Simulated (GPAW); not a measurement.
**Optical response of BN**

It takes space group P6_3mc (No. 186, hexagonal). The conventional cell has a = 2.536 Å, b = 2.536 Å, c = 4.199 Å, α = 90.00°, β = 90.00°, γ = 120.00°. Nearest to N lie 4 B at 1.56 to 1.57 Å. B has 4 N at 1.56 to 1.57 Å nearest. Farther neighbours and most contacts between anions are not listed.

```
N B
1.0
     2.53600    0.00000    0.00000
    -1.26800    2.19624    0.00000
     0.00000    0.00000    4.19900
N B
2 2
Direct
  0.33333 0.66667 0.87500
  0.66667 0.33333 0.37500
  0.33333 0.66667 0.50000
  0.66667 0.33333 0.00000
```

| Property | Result |
| --- | --- |
| method | DFT, LDA, plane-wave PAW (GPAW data sets), scalar-relativistic, RPA, optical limit (and 2 further levels or steps) |
| program | GPAW 26.7.0 |
| settings of one run | response mesh 18×18×12, line width 0.1 eV, local field cutoff 50 eV, cutoff 400 eV, RPA kernel |
| cost | 3 runs, 75 s in all on 1 thread of Arm Neoverse V2, shared host (the runs of this entry) |
| notes | The database entry behind the starting cell has ideal inner coordinates that were not refined. Excitons and phonon-assisted transitions are missing; LDA gaps are as a rule too small, which pulls the onset down and ε∞ up. Distinct maxima of Im ε, read by a parabola through the highest points, lie at 10.82 eV (15) and 13.57 eV (8.8) for E ∥ x. |
| electronic dielectric constant ε∞, mean over x, y and z (by symmetry where fewer were run) (RPA) | 4.72 |
| main peak of Im epsilon, first axis | 10.8 eV |

At this level (LDA, RPA) BN has a mean ε∞ = 4.72 and n = 2.16 at 1550 nm (E ∥ x), and Im ε peaks at 10.8 eV (E ∥ x). On the mesh the gap is 4.53 eV and the least direct gap 7.83 eV, so on this mesh the band edges lie at different points.

[Machine, clock and banner lines and Python warnings are left out of the logs.]

[Logs are printed without paths, hosts, clocks, repeated set-up lines and the standing remarks that a program may print on its own settings, such as how far it seeks lower states.]

[Hosts, paths, dates, database ids (printed as entryN), source tags and the programs' standing remarks are cut or masked in the printed files.]
